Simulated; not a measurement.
# The hydrogen on a lattice site H_N in Be3N2 (P6_3/mmc) at charge +3, part 3 of 3

One charge state (+3) of a hydrogen on a lattice site in Be3N2 (P6_3/mmc), run in a cell of 120 host atoms with 1 N taken out and 1 H put in.

Plane-wave PAW DFT, PBEsol and r2SCAN; relaxation and single points of a defect supercell at fixed charge in a uniform background.

So far. Step 4 (Single point, r2SCAN): Under r2SCAN at one point at (¼, ¼, ¼), the highest filled state is spin up, spread over 61 of 120 atoms, and the lowest empty one, 0.11 eV above it, is spin down, spread over 59 of 120 atoms.

## 5. A faulty input

Level of this step: plane-wave DFT, PBEsol; single point of a charged defect supercell on the structure relaxed with PBEsol, settings changed.

The same state is set up once more, with less care.

File qp3_M1.try0/input.yaml:

```yaml
crystal:
  lattice:
    - [8.51188336, 4.91433815, 0.0]
    - [-8.51188336, 4.91433815, 0.0]
    - [0.0, 0.0, 9.71005664]
  atoms:
    - { symbol: Be, position: [-0.00041462, 0.3327575, 0.0783512] }
    - { symbol: Be, position: [0.164956, 0.16555516, 0.0769614] }
    - { symbol: Be, position: [0.33301862, -0.0014039, 0.07832163] }
    - { symbol: Be, position: [-0.00027881, 0.1661869, 0.57936991] }
    - { symbol: Be, position: [0.16593004, -0.00078105, 0.57952073] }
    - { symbol: Be, position: [0.31376059, 0.31422747, 0.58317247] }
    - { symbol: Be, position: [3.784e-05, 0.16745773, 0.92201024] }
    - { symbol: Be, position: [0.16791201, 0.00029328, 0.92231255] }
    - { symbol: Be, position: [0.33380302, 0.33345299, 0.92306009] }
    - { symbol: Be, position: [-0.00098832, 0.33334794, 0.42116687] }
    - { symbol: Be, position: [0.165181, 0.1646195, 0.4179978] }
    - { symbol: Be, position: [0.33324076, -0.00074594, 0.42110542] }
    - { symbol: Be, position: [0.00029567, 0.00015865, 0.24743192] }
    - { symbol: Be, position: [0.16742124, 0.33321879, 0.24489252] }
    - { symbol: Be, position: [0.33309995, 0.16710876, 0.24104488] }
    - { symbol: Be, position: [0.00107123, 0.00094604, 0.75461712] }
    - { symbol: Be, position: [0.16626102, 0.33440707, 0.75611219] }
    - { symbol: Be, position: [0.33455249, 0.16612674, 0.7539051] }
    - { symbol: "N", position: [0.00076071, 0.00070992, -0.00013015] }
    - { symbol: "N", position: [0.16752146, 0.33394364, 0.00011203] }
    - { symbol: "N", position: [0.3340483, 0.16739402, 0.00166361] }
    - { symbol: "N", position: [0.0004691, 0.00024951, 0.49995234] }
    - { symbol: "N", position: [0.16935991, 0.33495189, 0.49993943] }
    - { symbol: "N", position: [0.33532654, 0.16960313, 0.50087648] }
    - { symbol: "N", position: [0.00094955, 0.33334252, 0.24964762] }
    - { symbol: "N", position: [0.16613635, 0.16607323, 0.24807347] }
    - { symbol: "N", position: [0.33344586, 0.0007807, 0.24962087] }
    - { symbol: "N", position: [0.00129809, 0.16801479, 0.75073534] }
    - { symbol: "N", position: [0.16815169, 0.00121649, 0.7509603] }
    - { symbol: "N", position: [0.33430527, 0.33414705, 0.74979749] }
    - { symbol: Be, position: [0.00178475, 0.83434769, 0.07792444] }
    - { symbol: Be, position: [0.1670846, 0.6674236, 0.07823568] }
    - { symbol: Be, position: [0.33329106, 0.50039537, 0.07728189] }
    - { symbol: Be, position: [0.00222639, 0.66783083, 0.57948037] }
    - { symbol: Be, position: [0.16492618, 0.50097215, 0.58224815] }
    - { symbol: Be, position: [0.33402741, 0.83500484, 0.57933455] }
    - { symbol: Be, position: [0.00267593, 0.66828428, 0.92238988] }
    - { symbol: Be, position: [0.16580662, 0.50060665, 0.92330877] }
    - { symbol: Be, position: [0.33330415, 0.83455561, 0.92203446] }
    - { symbol: Be, position: [0.00194803, 0.83476625, 0.4207274] }
    - { symbol: Be, position: [0.16598185, 0.66725536, 0.42101125] }
    - { symbol: Be, position: [0.31393783, 0.50033605, 0.41741326] }
    - { symbol: Be, position: [0.00229034, 0.50118165, 0.24617316] }
    - { symbol: Be, position: [0.1679529, 0.83427505, 0.24875059] }
    - { symbol: Be, position: [0.33527706, 0.66918651, 0.24552283] }
    - { symbol: Be, position: [-0.00082908, 0.4998454, 0.75295427] }
    - { symbol: Be, position: [0.16684143, 0.83332485, 0.75092373] }
    - { symbol: Be, position: [0.33174349, 0.66587167, 0.75783431] }
    - { symbol: "N", position: [0.00082533, 0.50046018, 0.0004416] }
    - { symbol: "N", position: [0.16743321, 0.83390047, 0.00036229] }
    - { symbol: "N", position: [0.33400154, 0.66706247, -0.00056512] }
    - { symbol: "N", position: [0.0003985, 0.50054125, 0.50038049] }
    - { symbol: "N", position: [0.1672318, 0.83362417, 0.50035866] }
    - { symbol: "N", position: [0.33517207, 0.66612913, 0.49973521] }
    - { symbol: "N", position: [6.575e-05, 0.83301689, 0.24932044] }
    - { symbol: "N", position: [0.16778595, 0.66715774, 0.24953076] }
    - { symbol: "N", position: [0.3343107, 0.5005938, 0.25054304] }
    - { symbol: "N", position: [0.00040435, 0.66772555, 0.75100421] }
    - { symbol: "N", position: [0.16639172, 0.50073002, 0.75221884] }
    - { symbol: "N", position: [0.33392199, 0.83342881, 0.75077827] }
    - { symbol: Be, position: [0.5008166, 0.33364316, 0.077129] }
    - { symbol: Be, position: [0.66749445, 0.16634202, 0.07794334] }
    - { symbol: Be, position: [0.8347131, 0.00195431, 0.07818249] }
    - { symbol: Be, position: [0.50169305, 0.16474938, 0.58277433] }
    - { symbol: Be, position: [0.66783797, 0.00239374, 0.57942805] }
    - { symbol: Be, position: [0.83487714, 0.3334863, 0.57954528] }
    - { symbol: Be, position: [0.50014427, 0.16548649, 0.92367253] }
    - { symbol: Be, position: [0.66842639, 0.00170497, 0.92239444] }
    - { symbol: Be, position: [0.83537372, 0.33351466, 0.92228689] }
    - { symbol: Be, position: [0.49989603, 0.31040935, 0.41612856] }
    - { symbol: Be, position: [0.66768904, 0.16605314, 0.42077878] }
    - { symbol: Be, position: [0.83466996, 0.0015071, 0.42087908] }
    - { symbol: Be, position: [0.50133198, 0.00207322, 0.24761845] }
    - { symbol: Be, position: [0.66952956, 0.335146, 0.24400926] }
    - { symbol: Be, position: [0.83451688, 0.16782858, 0.24898279] }
    - { symbol: Be, position: [0.49992831, -0.00109629, 0.75452428] }
    - { symbol: Be, position: [0.66596517, 0.33142616, 0.75907488] }
    - { symbol: Be, position: [0.8333816, 0.16660568, 0.75132557] }
    - { symbol: "N", position: [0.50051189, 0.00040233, -0.00019066] }
    - { symbol: "N", position: [0.66725378, 0.33387503, -0.00051669] }
    - { symbol: "N", position: [0.8341044, 0.1671922, 0.00020971] }
    - { symbol: "N", position: [0.50074049, 0.0006022, 0.49988802] }
    - { symbol: "N", position: [0.66590341, 0.33526592, 0.49980871] }
    - { symbol: "N", position: [0.83354632, 0.16726488, 0.50019907] }
    - { symbol: "N", position: [0.50073766, 0.33398663, 0.25030143] }
    - { symbol: "N", position: [0.66734978, 0.1676639, 0.24929603] }
    - { symbol: "N", position: [0.83316021, -8.047e-05, 0.24951167] }
    - { symbol: "N", position: [0.50082184, 0.16618561, 0.75264335] }
    - { symbol: "N", position: [0.66780168, 0.00020145, 0.75098989] }
    - { symbol: "N", position: [0.83357825, 0.33378914, 0.75098001] }
    - { symbol: Be, position: [0.49939306, 0.8349852, 0.07682456] }
    - { symbol: Be, position: [0.66726578, 0.66697651, 0.07703007] }
    - { symbol: Be, position: [0.83532619, 0.49980598, 0.07651255] }
    - { symbol: Be, position: [0.49972481, 0.68874026, 0.58390972] }
    - { symbol: Be, position: [0.69198679, 0.50014121, 0.58505655] }
    - { symbol: Be, position: [0.83686621, 0.83637242, 0.58313422] }
    - { symbol: Be, position: [0.5009116, 0.66787204, 0.92324941] }
    - { symbol: Be, position: [0.66772497, 0.50064536, 0.92337247] }
    - { symbol: Be, position: [0.83562214, 0.83601072, 0.92389342] }
    - { symbol: Be, position: [0.50080036, 0.83648268, 0.4177801] }
    - { symbol: Be, position: [0.69169823, 0.6920311, 0.41532824] }
    - { symbol: Be, position: [0.83668552, 0.50035335, 0.41729573] }
    - { symbol: Be, position: [0.50105246, 0.50086245, 0.24604023] }
    - { symbol: Be, position: [0.66663243, 0.83516839, 0.24107477] }
    - { symbol: Be, position: [0.83531039, 0.66652562, 0.24275344] }
    - { symbol: Be, position: [0.50049628, 0.50029746, 0.75462661] }
    - { symbol: Be, position: [0.66809065, 0.83386472, 0.75541294] }
    - { symbol: Be, position: [0.83420035, 0.66819427, 0.75844407] }
    - { symbol: "N", position: [0.50077108, 0.50056101, 0.00011508] }
    - { symbol: "N", position: [0.66721501, 0.8337118, 0.00117237] }
    - { symbol: "N", position: [0.83389272, 0.66713392, -9.131e-05] }
    - { symbol: H, position: [0.49138338, 0.49709012, 0.50024513] }
    - { symbol: "N", position: [0.66588039, 0.8310092, 0.50093601] }
    - { symbol: "N", position: [0.83090549, 0.66553464, 0.50020978] }
    - { symbol: "N", position: [0.50030369, 0.83478578, 0.24786633] }
    - { symbol: "N", position: [0.66736105, 0.66720782, 0.25024086] }
    - { symbol: "N", position: [0.83496412, 0.50021934, 0.24750936] }
    - { symbol: "N", position: [0.50056456, 0.66703672, 0.75004194] }
    - { symbol: "N", position: [0.66738079, 0.50043671, 0.75025362] }
    - { symbol: "N", position: [0.8351065, 0.83503321, 0.75287373] }
  host:
    repeats: [2, 2, 1]
    atoms:
      - { symbol: Be, position: [0.0, 0.66666667, 0.07824696] }
      - { symbol: Be, position: [0.33333333, 0.33333333, 0.07824696] }
      # ... 28 more atoms of the perfect host
total_charge: 3
basis:
  ecutwfc: 420
  xc_grid: 2
  ecutrho_ratio: 2
hamiltonian:
  xc: pbesol
kpoints:
  mp_grid: { grid: [1, 1, 1], shift: [0.25, 0.25, 0.25] }
magnetization:
  spin_polarized: true
  initial_magnetization: 1
  spin_locking: { lock_magnetization: hard }
scf:
  occupations: { method: fixed }
  max_iter: 50
output:
  forces: true
  eigenvalues: true
  charged_corrections:
    epsilon: [4.54, 4.54, 5.47]
    static_epsilon: [11.71, 11.71, 32.82]
    defect_position: [0.5, 0.5, 0.5]
```

The run is started by

```sh
> dft run input.yaml --threads 4 --pin off --max-ram 7536MiB --backend cpu --events-out ev --progress --plain --runs-dir out
```

Numbers of over 12 decimals in the logs are rounded to 6 here.

Log:

```text
[...]
Warning: basis.ecutrho_ratio = 2 (ecutrho = 840 eV) is below the records' recommended 1680 eV
settings of this run that can trade accuracy for cost: basis.ecutrho_ratio < 4. Do not mix this run's numbers with those of runs without the same settings; the input reference describes each key
[...]
Crystal: 120 atoms, lattice volume = 812.349 Å³
Basis set: ecut = 420 eV, 15933 PW (Γ), exchange–correlation on 120×120×120 points (8 copies of the dense FFT grid, shifted against one another)
Bands: 309, of which v1, the nominal top of the filled ones, is band 189 counted from 1 (188 counted from 0)
Symmetry: 1 space group operations
[...]
k-points: 1
[...]
Starting moments: Σ|m| = 1 μB on 120 of 120 sites
[...]
SCF iter   1: F=—  HF=-24513.680951 eV  |F-HF|=—  |Δ(HF+E_count)|=         —  Δρ=6.39e-2 (↑6.37e-2 ↓6.39e-2)  dr2=1.57e2  dr2_m=1.04e-1  M=1.000 μB ∫|m|=1.017 μB  β_m=0.30  ethr=3.10e-3  ⟨swp⟩=5.0  Hψ=2540  notcnv=0  defer=234
[...]
SCF iter  13: F=-24466.510323 eV  HF=-24466.510323 eV  |F-HF|=1.60e-10  |Δ(HF+E_count)|=  2.26e-10  Δρ=2.41e-7 (↑2.05e-7 ↓2.41e-7)  dr2=9.78e-10  dr2_m=5.90e-11  M=1.000 μB ∫|m|=1.134 μB  ethr=2.55e-12  ⟨swp⟩=2.0  Hψ=1003  notcnv=0
SCF 1 converged in 13 iterations: F = -24466.510323 eV  dr2 = 9.78e-10
[...]
SCF converged after 13 iterations
[...]
Magnetization: 1.0000 μB (189.0000 up, 188.0000 down)
Absolute magnetization: 1.1357 μB (∫|ρ↑−ρ↓|, with the PAW one-centre terms)
[...]
Per-site moments (μB) at R_I (Å): [(-0.00025632, 0.686127), (-0.000244702, 0.685385), (-0.000261801, 0.686170), [... 117 left out ...]
Free energy (F): -24466.510323 eV
[...]
Internal energy: -24466.510323 eV  (E = F + TS)
E sigma→0 (E₀):  -24466.510323 eV
Fermi energy:    7.498373 (↑ 7.498373, ↓ 7.272666) eV
[...]
--- Forces (eV/Å), atoms counted from 1 ---
  atom   1  Be     0.00047479     0.00098314    -0.00164397
  atom   2  Be     0.00232753    -0.00253415     0.00032412
  [... 3 atoms left out ...]
  atom   6  Be    -0.00733806    -0.00229325     0.00031504
  [... 17 atoms left out ...]
  atom  24  N     -0.00308772     0.00472925    -0.00105617
  [... 17 atoms left out ...]
  atom  42  Be     0.00367062     0.00064034     0.00294008
  [... 27 atoms left out ...]
  atom  70  Be    -0.00037561    -0.00338224    -0.00373820
  [... 23 atoms left out ...]
  atom  94  Be     0.00087243    -0.00462077     0.00059804
  atom  95  Be    -0.00288359    -0.00248668     0.00443039
  [... 5 atoms left out ...]
  atom 101  Be    -0.00060786    -0.00481707    -0.00263712
  [... 1 atom left out ...]
  atom 103  Be     0.00177036     0.00308290    -0.00594704
  [... 2 atoms left out ...]
  atom 106  Be     0.00209065    -0.00011469     0.00534019
  [... 5 atoms left out ...]
  atom 112  H      0.00240762     0.00440486     0.00230912
  [... 8 atoms left out ...]
  max |Σ_I F_I| component: 3.15e-5 eV/Å
[...]
--- Band table (eV) ---
[...]
```

It took 49 s on 4 threads of Arm Neoverse V2, shared host; peak memory 2.5 GiB; 3.2 min of CPU time.

The setting was moved on purpose (a density cutoff under four times the waves'), yet the run converged, and its energy lies within 1 meV an atom of the base run's, at the same geometry.

What was changed: basis.ecutrho_ratio = 2.

Its energy stands 0.028 eV below that of the sound run.

From the caveats of place-levels on the PBEsol run of this state at a 2×2×2 shifted mesh, each cut to its opening words:

- charge +3 (1 μB): it parts from the run at its places by a charge that spreads by about 2.9 Å along one vector (1.5 Å or more is wide), by its potential at epsilon [4.54, 4.54, [...]
- charge +3 (1 μB): a band-filling correction moves a carrier to the host's band edge, which changes its energy by -0.616 eV
- charge +3 (1 μB): the host's ions (past the first shell or, of a walk that freed a part, those that it held) aren't shown at rest: they stand up to 0.091 Å off their sites, 0.24 [...]
- charge +3 (1 μB): its moments are held at its close (magnetization.spin_locking), by a field of 0.012 eV a Bohr magneton, and its energy and levels are of the state that this [...]

## 6. Outcome

| Item | Value |
| --- | --- |
| charge | +3 |
| total moment | 1.00 μB, locked in the input |
| energy gained in the first finished relaxation of this state as set up | 4.49 eV, from the randomly displaced start |
| largest displacement from the ideal sites (PBEsol) | 0.25 Å |
| neighbours of H112 (PBEsol) | Be 1.94, Be 1.95, Be 2.02, Be 2.05, Be 2.11, Be 2.12 Å |
| move of H112 off its site | 0.08 Å |
| states at the filling edge (PBEsol, 2×2×2 shifted mesh) | filled in part |
| highest filled state at the first k-point (r2SCAN, one point at (¼, ¼, ¼)) | spin up, spread over 61 of 120 atoms |
| lowest empty state at the first k-point (r2SCAN, one point at (¼, ¼, ¼)) | 0.11 eV above it, spin down, spread over 59 of 120 atoms |

**Reading.** At charge +3 the cell relaxes by 4.49 eV from its start (a figure that depends in part on that start) in its first finished relaxation; after the last one (PBEsol) atoms stand up to 0.25 Å from the ideal sites; at the first k-point (r2SCAN, one point at (¼, ¼, ¼)) the highest filled state is spread over 61 of 120 atoms and the lowest empty one lies 0.11 eV above it. place-levels (PBEsol) holds charge +3 at 1 μB, and puts (+3/+2) at 0.00 eV (with band filling) above the valence top, with a gap of 3.25 eV. The energy fell by 4.492 eV from the randomly displaced start; against the sites as typed, Be95 ends farthest off, by 0.25 Å, once the mean shift is taken out. Under PBEsol at a 2×2×2 shifted mesh the largest force component on this structure is 0.18 eV/Å, so it isn't at rest in these settings. Against a neutral run at the same places, place-levels reads the difference in charge as wide (2.87 Å where it is widest against the cell, wide from 1.47 Å); the carrier so read can be that of either run. Under PBEsol at a 2×2×2 shifted mesh, some levels at the filling edge are filled in part, under a smearing of 0.01 eV. Under PBEsol at a 2×2×2 shifted mesh, the place-levels run that reads this state adds a band-filling term of -0.62 eV, which it does where it finds carriers beyond a band edge of the host. Under PBEsol the spin or a carrier reads as spread out; as far as it is, those hyperfine couplings shrink as the cell grows and aren't those of a centre alone. Under r2SCAN at one point at (¼, ¼, ¼), the place-levels run that reads this state adds a band-filling term of -0.61 eV, which it does where it finds carriers beyond a band edge of the host. What this leaves open (PBEsol results): PBEsol makes the gap too small and tends to spread out bound carriers; force components of up to 0.18 eV/Å remain in a run at the final settings.

[Logs are printed without paths, hosts, clocks, repeated set-up lines and the standing remarks that a program may print on its own settings, such as how far it seeks lower states.]

[Hosts, paths, dates, database ids (printed as entryN), source tags and the programs' standing remarks are cut or masked in the printed files.]

[A defect's name tells the site on which it was built; relaxed atoms can leave that site.]

[For some hosts the program warned that the k-mesh of the response run may be too coarse for force constants and the static dielectric constant; such warnings are not shown here.]
